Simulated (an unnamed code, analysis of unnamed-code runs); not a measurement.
# Migration in LaScO3 (Pnma): V_O hop (2.9 Å), charge 0, part 3 of 5

How high is the barrier when O changes place in LaScO3 (Pnma)? The case: V_O hop (2.9 Å), charge 0, in a cell of 40 host atoms with 1 O taken out.

unnamed code; plane-wave PAW DFT, PBE; nudged elastic band between two relaxed defect structures.

So far: The starting structure; Relaxation of the start point, charge 0; Relaxation of the end point, charge 0.

## Step 4: Nudged elastic band, charge 0

3 movable images are laid between the ends on a pair-potential path, which keeps atoms from colliding in the first guess. Each image feels the true force across the path and a spring force along it. The highest image is set to climb to the top of the path.

This step: plane-wave PAW DFT, PBE; nudged elastic band between two relaxed defect structures.

The input, q0.neb/input.yaml:

```yaml
crystal:
  lattice:
    - [0.0, 8.14383348, 5.69789441]
    - [5.83496955, 0.0, 5.69789441]
    - [5.83496955, 8.14383348, 0.0]
  atoms:
    - { symbol: La, position: [0.15823046, 0.86374421, 0.0919072] }
    - { symbol: La, position: [0.65824237, 0.35725112, 0.59144023] }
    - { symbol: La, position: [0.35375123, 0.15399242, 0.39183822] }
    - { symbol: La, position: [0.8580724, 0.64969669, 0.89562792] }
    - { symbol: La, position: [0.13685925, 0.34279776, 0.11276254] }
    - { symbol: La, position: [0.64039811, 0.85576042, 0.60961008] }
    - { symbol: La, position: [0.35053391, 0.63564666, 0.40659388] }
    - { symbol: La, position: [0.84364685, 0.14255275, 0.89957798] }
    - { symbol: Sc, position: [0.25151741, 0.74688401, 0.75157133] }
    - { symbol: Sc, position: [0.74902667, 0.25025365, 0.24763043] }
    - { symbol: Sc, position: [0.24480163, 0.24937875, 0.7503612] }
    - { symbol: Sc, position: [0.75178263, 0.75159254, 0.25002518] }
    - { symbol: Sc, position: [-4.726e-05, 0.50369817, 0.49790858] }
    - { symbol: Sc, position: [0.49992397, -0.00506868, 0.00475255] }
    - { symbol: Sc, position: [0.00288938, -0.00283528, 0.50069079] }
    - { symbol: Sc, position: [0.49873236, 0.49986257, -0.00171465] }
    - { symbol: O, position: [0.30435538, 0.59091243, 0.94588051] }
    - { symbol: O, position: [0.81433948, 0.09509616, 0.43578489] }
    - { symbol: O, position: [0.09258782, 0.30764546, 0.65773513] }
    - { symbol: O, position: [0.59266939, 0.80694111, 0.15681556] }
    - { symbol: O, position: [0.90849697, 0.69559738, 0.34131223] }
    - { symbol: O, position: [0.19520287, 0.9038729, 0.55547178] }
    - { symbol: O, position: [0.69462943, 0.40461006, 0.0549153] }
    - { symbol: O, position: [0.17894858, 0.52059879, 0.77360203] }
    - { symbol: O, position: [0.67453515, 0.02839917, 0.26945446] }
    - { symbol: O, position: [0.03153672, 0.17762205, 0.0282954] }
    - { symbol: O, position: [0.52683283, 0.67215001, 0.52565093] }
    - { symbol: O, position: [0.28208973, 0.51461435, 0.28031022] }
    - { symbol: O, position: [0.77172807, 0.02938935, 0.77121401] }
    - { symbol: O, position: [0.02955689, 0.27151921, 0.42763476] }
    - { symbol: O, position: [0.52160047, 0.7730973, 0.92817361] }
    - { symbol: O, position: [0.3215124, 0.97279864, 0.72854774] }
    - { symbol: O, position: [0.82205627, 0.47835171, 0.222862] }
    - { symbol: O, position: [0.47900454, 0.32219405, 0.47932208] }
    - { symbol: O, position: [0.96953699, 0.82687947, 0.96827728] }
    - { symbol: O, position: [0.22230273, 0.98807009, 0.21748603] }
    - { symbol: O, position: [0.72443876, 0.47562065, 0.72224349] }
    - { symbol: O, position: [0.47818598, 0.22305248, 0.07021196] }
    - { symbol: O, position: [0.98196314, 0.72217333, 0.57438033] }
basis:
  ecutwfc: 420
  xc_grid: 2
hamiltonian:
  xc: pbe
kpoints:
  mp_grid: { grid: [1, 1, 1], shift: [0.25, 0.25, 0.25] }
scf:
  occupations: { method: fixed }
  max_iter: 80
output:
  forces: true
neb:
  images: 3
  f_tol: 0.03
  climbing: true
  initial_path: idpp
  max_iterations: 45
  order_check: false
  final_atoms:
    - { symbol: La, position: [0.15600583, 0.85730727, 0.09185849] }
    - { symbol: La, position: [0.65369034, 0.35781479, 0.59465003] }
[... 2 atom lines left out ...]
    - { symbol: La, position: [0.13981987, 0.35107372, 0.10592588] }
[... 5 atom lines left out ...]
    - { symbol: Sc, position: [0.25085925, 0.24823003, 0.74949055] }
[... 2 atom lines left out ...]
    - { symbol: Sc, position: [0.50394479, 0.00248562, -0.00248508] }
    - { symbol: Sc, position: [-0.00043087, -0.00085234, 0.50366542] }
[... 4 atom lines left out ...]
    - { symbol: O, position: [0.59157651, 0.80826914, 0.15767328] }
[... 5 atom lines left out ...]
    - { symbol: O, position: [0.028612, 0.17145089, 0.02779113] }
[... 2 atom lines left out ...]
    - { symbol: O, position: [0.77511494, 0.01787774, 0.77449941] }
[... 1 atom line left out ...]
    - { symbol: O, position: [0.5156854, 0.7772342, 0.92961223] }
    - { symbol: O, position: [0.32480389, 0.97150501, 0.7298972] }
[... 3 atom lines left out ...]
    - { symbol: O, position: [0.40520258, 1.19066832, -0.15414577] }
[... 1 atom line left out ...]
    - { symbol: O, position: [0.4851842, 0.22264182, 0.06925528] }
    - { symbol: O, position: [0.98377406, 0.72241723, 0.57052297] }
```

Run with:

```console
dft run input.yaml --threads 4 --pin off --max-ram 7536MiB --backend cpu --events-out ev --progress --plain --runs-dir out
```

Numbers of over 12 decimals in the logs are rounded to 6 here.

Output:

```text
[...]
Warning: neb: disabling space-group detection — the band's intermediate images generally break the endpoint symmetry, so the full k-mesh is solved, and no spatial operation symmetrises the density, except that a semilocal band can use its path's symmetry [...]
[...]
parallel-image band execution: 3 concurrent image workers
NEB image 0
Crystal: 39 atoms, lattice volume = 541.517 Å³
Basis set: ecut = 420 eV, 10651 PW (Γ), exchange–correlation on 144×120×144 points (8 copies of the dense FFT grid, shifted against one another)
Bands: 196, of which v1, the nominal top of the filled ones, is band 157 counted from 1 (156 counted from 0)
Symmetry: 1 space group operations
k-points: 1
[...]
SCF iter   1: F=—  HF=-80215.232084 eV  |F-HF|=—  |Δ(HF+E_count)|=         —  Δρ=4.41e-3  dr2=2.17e-1  ethr=1.77e-3  ⟨swp⟩=4.0  Hψ=681  notcnv=0  defer=36
[...]
SCF iter   9: F=-80215.177571 eV  HF=-80215.177571 eV  |F-HF|=1.31e-10  |Δ(HF+E_count)|=   8.27e-8  Δρ=1.77e-6  dr2=2.15e-8  ethr=3.18e-11  ⟨swp⟩=6.0  Hψ=673  notcnv=0
SCF 1 converged in 9 iterations: F = -80215.177571 eV  dr2 = 2.15e-8
[...]
NSCF: frozen V_eff on 1 k-points
NEB image 4
SCF iter   1: F=—  HF=-80215.563473 eV  |F-HF|=—  |Δ(HF+E_count)|=         —  Δρ=4.61e-3  dr2=2.70e-1  ethr=1.77e-3  ⟨swp⟩=4.0  Hψ=672  notcnv=0  defer=35
[...]
SCF iter   9: F=-80215.495178 eV  HF=-80215.495178 eV  |F-HF|=2.85e-9  |Δ(HF+E_count)|=   1.12e-7  Δρ=1.93e-6  dr2=2.17e-8  ethr=3.18e-11  ⟨swp⟩=5.0  Hψ=661  notcnv=0
SCF 2 converged in 9 iterations: F = -80215.495178 eV  dr2 = 2.17e-8
[...]
NEB end point (image 0): max|allowed force component| = 1.133e-2 eV/Å (the criterion of neb.relax_end_points is 1.000e-2)
NEB end point (image 4): max|allowed force component| = 1.195e-2 eV/Å (the criterion of neb.relax_end_points is 1.000e-2)
NEB image 1
SCF iter   1: F=—  HF=-80214.080777 eV  |F-HF|=—  |Δ(HF+E_count)|=         —  Δρ=6.90e-3  dr2=1.03e0  ethr=1.77e-3  ⟨swp⟩=4.0  Hψ=668  notcnv=0  defer=36
[...]
SCF iter  10: F=-80213.806020 eV  HF=-80213.806020 eV  |F-HF|=5.71e-8  |Δ(HF+E_count)|=   4.42e-8  Δρ=3.91e-6  dr2=7.30e-8  ethr=3.18e-11  ⟨swp⟩=5.0  Hψ=582  notcnv=0
SCF 3 converged in 10 iterations: F = -80213.806020 eV  dr2 = 7.30e-8
NEB image 2
SCF iter   1: F=—  HF=-80212.645101 eV  |F-HF|=—  |Δ(HF+E_count)|=         —  Δρ=7.33e-3  dr2=9.67e-1  ethr=1.77e-3  ⟨swp⟩=4.0  Hψ=667  notcnv=0  defer=36
[...]
SCF iter  10: F=-80212.415776 eV  HF=-80212.415776 eV  |F-HF|=1.70e-8  |Δ(HF+E_count)|=   1.46e-7  Δρ=3.70e-6  dr2=8.39e-8  ethr=3.18e-11  ⟨swp⟩=4.0  Hψ=809  notcnv=0
SCF 4 converged in 10 iterations: F = -80212.415776 eV  dr2 = 8.39e-8
NEB image 3
SCF iter   1: F=—  HF=-80214.272266 eV  |F-HF|=—  |Δ(HF+E_count)|=         —  Δρ=6.89e-3  dr2=1.04e0  ethr=1.77e-3  ⟨swp⟩=4.0  Hψ=678  notcnv=0  defer=37
[...]
SCF iter  10: F=-80213.993199 eV  HF=-80213.993199 eV  |F-HF|=1.85e-8  |Δ(HF+E_count)|=   8.58e-8  Δρ=2.71e-6  dr2=4.21e-8  ethr=3.18e-11  ⟨swp⟩=6.0  Hψ=673  notcnv=0
SCF 5 converged in 10 iterations: F = -80213.993199 eV  dr2 = 4.21e-8
NEB iter   1: max|band force component| = 2.180e0 eV/Å  barrier→ = 2.7618 eV  barrier← = 3.0794 eV  Δτ_max = 0.1967 Å  (48 SCF iters)
NEB image 1
[...]
SCF iter  10: F=-80214.001104 eV  HF=-80214.001104 eV  |F-HF|=6.80e-9  |Δ(HF+E_count)|=   1.46e-8  Δρ=2.94e-6  dr2=4.68e-8  ethr=3.18e-11  ⟨swp⟩=3.0  Hψ=792  notcnv=0
SCF 6 converged in 10 iterations: F = -80214.001104 eV  dr2 = 4.68e-8
NEB image 2
[...]
SCF iter  10: F=-80212.959985 eV  HF=-80212.959985 eV  |F-HF|=1.45e-8  |Δ(HF+E_count)|=   9.98e-8  Δρ=2.58e-6  dr2=3.46e-8  ethr=3.18e-11  ⟨swp⟩=5.0  Hψ=672  notcnv=0
SCF 7 converged in 10 iterations: F = -80212.959985 eV  dr2 = 3.46e-8
NEB image 3
[...]
SCF iter  10: F=-80214.438108 eV  HF=-80214.438108 eV  |F-HF|=3.90e-9  |Δ(HF+E_count)|=   9.75e-9  Δρ=2.52e-6  dr2=3.27e-8  ethr=3.18e-11  ⟨swp⟩=5.0  Hψ=634  notcnv=0
SCF 8 converged in 10 iterations: F = -80214.438108 eV  dr2 = 3.27e-8
NEB iter   2: max|band force component| = 1.495e0 eV/Å  barrier→ = 2.2176 eV  barrier← = 2.5352 eV  Δτ_max = 0.1434 Å  (30 SCF iters)
NEB image 1
[...]
SCF iter   9: F=-80214.318815 eV  HF=-80214.318815 eV  |F-HF|=2.60e-9  |Δ(HF+E_count)|=   1.44e-7  Δρ=1.95e-6  dr2=2.08e-8  ethr=3.18e-11  ⟨swp⟩=5.0  Hψ=656  notcnv=0
SCF 9 converged in 9 iterations: F = -80214.318815 eV  dr2 = 2.08e-8
NEB image 2
[...]
SCF iter  10: F=-80213.414803 eV  HF=-80213.414803 eV  |F-HF|=5.41e-9  |Δ(HF+E_count)|=   1.09e-8  Δρ=1.34e-6  dr2=1.04e-8  ethr=3.18e-11  ⟨swp⟩=5.0  Hψ=544  notcnv=0
SCF 10 converged in 10 iterations: F = -80213.414803 eV  dr2 = 1.04e-8
NEB image 3
[...]
SCF iter   8: F=-80214.762156 eV  HF=-80214.762156 eV  |F-HF|=2.16e-8  |Δ(HF+E_count)|=   5.57e-7  Δρ=3.59e-6  dr2=7.60e-8  ethr=3.18e-11  ⟨swp⟩=3.0  Hψ=794  notcnv=0
SCF 11 converged in 8 iterations: F = -80214.762156 eV  dr2 = 7.60e-8
NEB iter   3: max|band force component| = 7.902e-1 eV/Å  barrier→ = 1.7628 eV  barrier← = 2.0804 eV  Δτ_max = 0.0675 Å  (27 SCF iters)
[... from here on, the SCF cycles and remarks between the steps are left out ...]
NEB iter   4: max|band force component| = 4.865e-1 eV/Å  barrier→ = 1.5829 eV  barrier← = 1.9005 eV  CI = image 2  Δτ_max = 0.1528 Å  (25 SCF iters)
NEB iter   5: max|band force component| = 4.528e-1 eV/Å  barrier→ = 1.5587 eV  barrier← = 1.8763 eV  CI = image 2  Δτ_max = 0.0338 Å  (25 SCF iters)
NEB iter   6: max|band force component| = 1.945e-1 eV/Å  barrier→ = 1.5306 eV  barrier← = 1.8483 eV  CI = image 2  Δτ_max = 0.0440 Å  (23 SCF iters)
NEB iter   7: max|band force component| = 1.219e-1 eV/Å  barrier→ = 1.5037 eV  barrier← = 1.8213 eV  CI = image 2  Δτ_max = 0.0177 Å  (24 SCF iters)
NEB iter   8: max|band force component| = 6.781e-2 eV/Å  barrier→ = 1.4953 eV  barrier← = 1.8129 eV  CI = image 2  Δτ_max = 0.0152 Å  (21 SCF iters)
NEB iter   9: max|band force component| = 5.044e-2 eV/Å  barrier→ = 1.4923 eV  barrier← = 1.8099 eV  CI = image 2  Δτ_max = 0.0102 Å  (21 SCF iters)
NEB iter  10: max|band force component| = 3.417e-2 eV/Å  barrier→ = 1.4912 eV  barrier← = 1.8088 eV  CI = image 2  Δτ_max = 0.0055 Å  (19 SCF iters)
NEB image 1
[...]
SCF iter   6: F=-80214.605797 eV  HF=-80214.605797 eV  |F-HF|=1.33e-8  |Δ(HF+E_count)|=   3.96e-8  Δρ=2.54e-6  dr2=3.01e-8  ethr=3.18e-11  ⟨swp⟩=5.0  Hψ=639  notcnv=0
SCF 33 converged in 6 iterations: F = -80214.605797 eV  dr2 = 3.01e-8
NEB image 2
[...]
SCF iter   6: F=-80213.686878 eV  HF=-80213.686878 eV  |F-HF|=7.68e-9  |Δ(HF+E_count)|=   4.40e-8  Δρ=2.16e-6  dr2=2.01e-8  ethr=3.18e-11  ⟨swp⟩=3.0  Hψ=756  notcnv=0
SCF 34 converged in 6 iterations: F = -80213.686878 eV  dr2 = 2.01e-8
NEB image 3
[...]
SCF iter   5: F=-80214.886482 eV  HF=-80214.886482 eV  |F-HF|=1.91e-8  |Δ(HF+E_count)|=   2.11e-7  Δρ=4.43e-6  dr2=9.65e-8  ethr=3.18e-11  ⟨swp⟩=3.0  Hψ=786  notcnv=0
SCF 35 converged in 5 iterations: F = -80214.886482 eV  dr2 = 9.65e-8
NEB image 1
[...]
NEB image 3
[...]
NEB image 2
[...]
the band table was solved once a step of the walk had ended and its energy, with any forces and stress, was formed, with the checks that follow a solve (983 applications of the Hamiltonian). They found nothing against the state; [...]
NEB iter  11: max|band force component| = 2.056e-2 eV/Å  barrier→ = 1.4907 eV  barrier← = 1.8083 eV  CI = image 2  Δτ_max = 0.0000 Å  (17 SCF iters)
SCF converged after 6 iterations
Free energy (F): -80213.686878 eV
[...]
Internal energy: -80213.686878 eV  (E = F + TS)
E sigma→0 (E₀):  -80213.686878 eV
Fermi energy:    12.882907 eV
[...]
--- Forces (eV/Å), atoms counted from 1 ---
  atom   1  La    -0.00246257     0.00842052     0.01348193
  atom   2  La     0.00865435    -0.00099182     0.00243216
  [... 2 atoms left out ...]
  atom   5  La    -0.00051476    -0.00462191    -0.00564246
  [... 5 atoms left out ...]
  atom  11  Sc    -0.01519056     0.00188827    -0.02006518
  [... 2 atoms left out ...]
  atom  14  Sc     0.00381495     0.00398074     0.00419798
  [... 5 atoms left out ...]
  atom  20  O     -0.00047330    -0.00383178     0.00019901
  [... 5 atoms left out ...]
  atom  26  O      0.01186506     0.00905359     0.00836453
  [... 2 atoms left out ...]
  atom  29  O     -0.00238803     0.00614763     0.00306243
  [... 1 atom left out ...]
  atom  31  O     -0.00387556     0.00150571    -0.00598411
  [... 4 atoms left out ...]
  atom  36  O     -0.00419552     0.00539000    -0.00770920
  [... 1 atom left out ...]
  atom  38  O     -0.00224184     0.00011992    -0.00390965
  [... 1 atom left out ...]
  max |Σ_I F_I| component: 2.47e-5 eV/Å
--- Band table (eV) ---
[...]
this run last wrote the band of iteration 11 to <dir>
--- NEB band (5 images, 11 band iterations, 280 SCF iterations) ---
  forward barrier  = 1.490692 eV
  backward barrier = 1.808300 eV
  climbing image's point = of an order that was not read
  energies are F+E_penalty+E_count in eV, relative to image 0
  image     s (Å)  Δ vs image 0  max|band force component| (eV/Å)
      0    0.0000      0.000000                                 —
      1    0.8311      0.571774                          1.982e-2
  *   2    1.6621      1.490692                          2.056e-2
      3    2.6351      0.291089                          2.038e-2
      4    3.6080     -0.317607                                 —
  climbing-image geometry (image 2):
  cell:  # Å, volume = 541.5167 Å³
    - [0.0, 8.14383348, 5.69789441]
    - [5.83496955, 0.0, 5.69789441]
    - [5.83496955, 8.14383348, 0.0]
  atoms:
    - { symbol: La, position: [0.143228, 0.864780, 0.092549] }
    - { symbol: La, position: [0.674393, 0.356174, 0.583435] }
    - { symbol: La, position: [0.357826, 0.159064, 0.390844] }
    - { symbol: La, position: [0.855429, 0.649806, 0.900066] }
    - { symbol: La, position: [0.134795, 0.382432, 0.117295] }
    - { symbol: La, position: [0.643211, 0.850866, 0.606069] }
    - { symbol: La, position: [0.361340, 0.626622, 0.397856] }
    - { symbol: La, position: [0.845606, 0.147909, 0.903642] }
    - { symbol: Sc, position: [0.256411, 0.750817, 0.742465] }
    - { symbol: Sc, position: [0.753084, 0.244706, 0.250906] }
    - { symbol: Sc, position: [0.242791, 0.246910, 0.761320] }
    - { symbol: Sc, position: [0.743843, 0.753729, 0.251849] }
    - { symbol: Sc, position: [0.003592, 0.504003, 0.501641] }
    - { symbol: Sc, position: [0.498108, 0.005313, -0.004171] }
    - { symbol: Sc, position: [-0.000953, -0.005247, 0.513904] }
    - { symbol: Sc, position: [0.503902, 0.506142, -0.003527] }
    - { symbol: O, position: [0.316980, 0.608704, 0.933031] }
    - { symbol: O, position: [0.827748, 0.084643, 0.426667] }
    - { symbol: O, position: [0.099085, 0.312429, 0.653076] }
    - { symbol: O, position: [0.598920, 0.805918, 0.152058] }
    - { symbol: O, position: [0.910926, 0.680009, 0.339734] }
    - { symbol: O, position: [0.206603, 0.900054, 0.544012] }
    - { symbol: O, position: [0.681111, 0.411770, 0.068732] }
    - { symbol: O, position: [0.177804, 0.511878, 0.788494] }
    - { symbol: O, position: [0.667949, 0.018695, 0.285096] }
    - { symbol: O, position: [-0.002558, 0.164120, 0.010182] }
    - { symbol: O, position: [0.528406, 0.662207, 0.527288] }
    - { symbol: O, position: [0.279155, 0.518487, 0.274107] }
    - { symbol: O, position: [0.780765, 0.029477, 0.764509] }
    - { symbol: O, position: [0.034037, 0.267591, 0.426374] }
    - { symbol: O, position: [0.535262, 0.775640, 0.919560] }
    - { symbol: O, position: [0.326241, 0.973413, 0.726320] }
    - { symbol: O, position: [0.820512, 0.472415, 0.227439] }
    - { symbol: O, position: [0.474077, 0.317325, 0.479453] }
    - { symbol: O, position: [0.974825, 0.818386, 0.971381] }
    - { symbol: O, position: [0.253157, 1.096339, 0.057280] }
    - { symbol: O, position: [0.730060, 0.471359, 0.723179] }
    - { symbol: O, position: [0.478849, 0.226828, 0.070078] }
    - { symbol: O, position: [0.990426, 0.722280, 0.568692] }
```

The job ended after 4 min (4 threads of Arm Neoverse V1, shared host; peak memory 2.5 GiB; 12 min of CPU time).

Images along the path:

| image | path (Å) | energy (eV) | O36: x, y, z (Å) |
| --- | --- | --- | --- |
| 0 | 0.000 | 0.0000 | 7.034, 3.582, 6.897 |
| 1 | 0.831 | 0.5718 | 6.998, 3.107, 7.216 |
| 2 | 1.662 | 1.4907 | 6.731, 2.528, 7.689 |
| 3 | 2.635 | 0.2911 | 6.313, 2.118, 8.402 |
| 4 | 3.608 | -0.3176 | 6.048, 2.045, 9.093 |

Read from the output:

* free energy: -80213.6869 eV
* barrier forward: 1.491 eV
* barrier backward: 1.808 eV
* end less start: -0.3176 eV
* hop length: 2.857 Å

Track of the atom that was set to move:

| image | x (Å) | y (Å) | z (Å) | nearest neighbour | distance (Å) |
| --- | --- | --- | --- | --- | --- |
| 0 | 7.034 | 3.582 | 6.897 | Sc | 2.086 |
| 1 | 6.998 | 3.107 | 7.216 | Sc | 2.012 |
| 2 | 6.731 | 2.528 | 7.689 | Sc | 1.948 |
| 3 | 6.313 | 2.118 | 8.402 | Sc | 2.032 |
| 4 | 6.048 | 2.045 | 9.093 | Sc | 2.113 |

The band met its tolerance of 0.03 eV/Å after 11 iterations, with image 2 on top (the start counts as 0). O36, which moves farthest between the ends, has 2 Sc at 2.09 to 2.15 Å and 1 La at 2.38 Å nearest at the start and 1 Sc at 1.95 Å at the top.

(Part 3 of 5 ends here.)

[Logs are printed without paths, hosts, clocks, repeated set-up lines and the standing remarks that a program may print on its own settings, such as how far it seeks lower states.]

[Hosts, paths, dates, database ids (printed as entryN), source tags and the programs' standing remarks are cut or masked in the printed files.]
